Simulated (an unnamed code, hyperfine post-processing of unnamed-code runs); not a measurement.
# KMnF3: working out a paramagnetic 39K shift

A spin-polarised calculation (DFT, PBEsol+U, plane-wave PAW, default files (PAW set soft_2), collinear spin, scalar-relativistic; the unnamed code) with all Mn moments parallel (S = 2.5 each) puts a spin density ρ↑ − ρ↓ of -0.01459 e/Å³, counted along the moments, at one K nucleus (8 Mn through links of 90° (24)). Take g = 2, spin-only moments and Θ = 0 K (a pure Curie law); γ/2π of 39K is 1.9893 MHz/T.

**Task.** Find the contact field, the hyperfine constant and the contact shift at 320 K and 400 K, supposing that the crystal is a paramagnet with these local moments at both.

1. A spin density ρ_s carries a moment density μB ρ_s, and the contact field is B_c = (2μ₀/3) μB ρ_s. For 1 e/Å³ that is 7.769 T, so B_c = -0.1133 T.

2. With H = A S·I summed over the ions, A = γB_c/(2πS) = 1.9893 × −0.1133 / 2.5 = -0.0902 MHz.

3. In a field B0 the paramagnet reaches only a fraction of saturation, M/M_sat = g μB (S + 1) B0 / [3 k_B (T − Θ)]. At 320 K this is 4.8979e-03 per tesla, or 4.60 % at 9.4 T.

4. The shift is that fraction of B_c over B0, so B0 drops out: δ = -0.1133 × 4.8979e-03 × 10⁶ = -555 ppm at 320 K.

5. At 400 K it scales by (320 − Θ)/(400 − Θ) = 0.800, to -444 ppm.

6. The sign says that the spin at the nucleus is opposite to the Mn moments, as where spin polarisation outweighs delocalisation. Over this level and the 2 others of the session's ladder with the same moment and an open gap (any hybrids aside), the field runs from -0.191 to -0.113 T. Spin flips in this cell gave a rough Θ of -58 K, not relied on, which would scale the first shift by 0.85. The flip reverses only 2 of the 6 nearest couplings; if all are alike and farther ones are small, Θ would be near -175 K, and at 320 K every shift would be 0.65 times the value at Θ = 0. Orbital and pseudocontact parts are not included.

Cost of the run (unnamed code, SCF and fields at the nuclei, PBEsol+U, spin-polarised, KMnF3, 10 atoms, k-mesh 3×5×5, cutoff 420 eV): 5.5 s of wall time on 4 threads of Arm Neoverse V2, shared host.

[Hosts, paths, dates, database ids (printed as entryN), source tags and the programs' standing remarks are cut or masked in the printed files.]
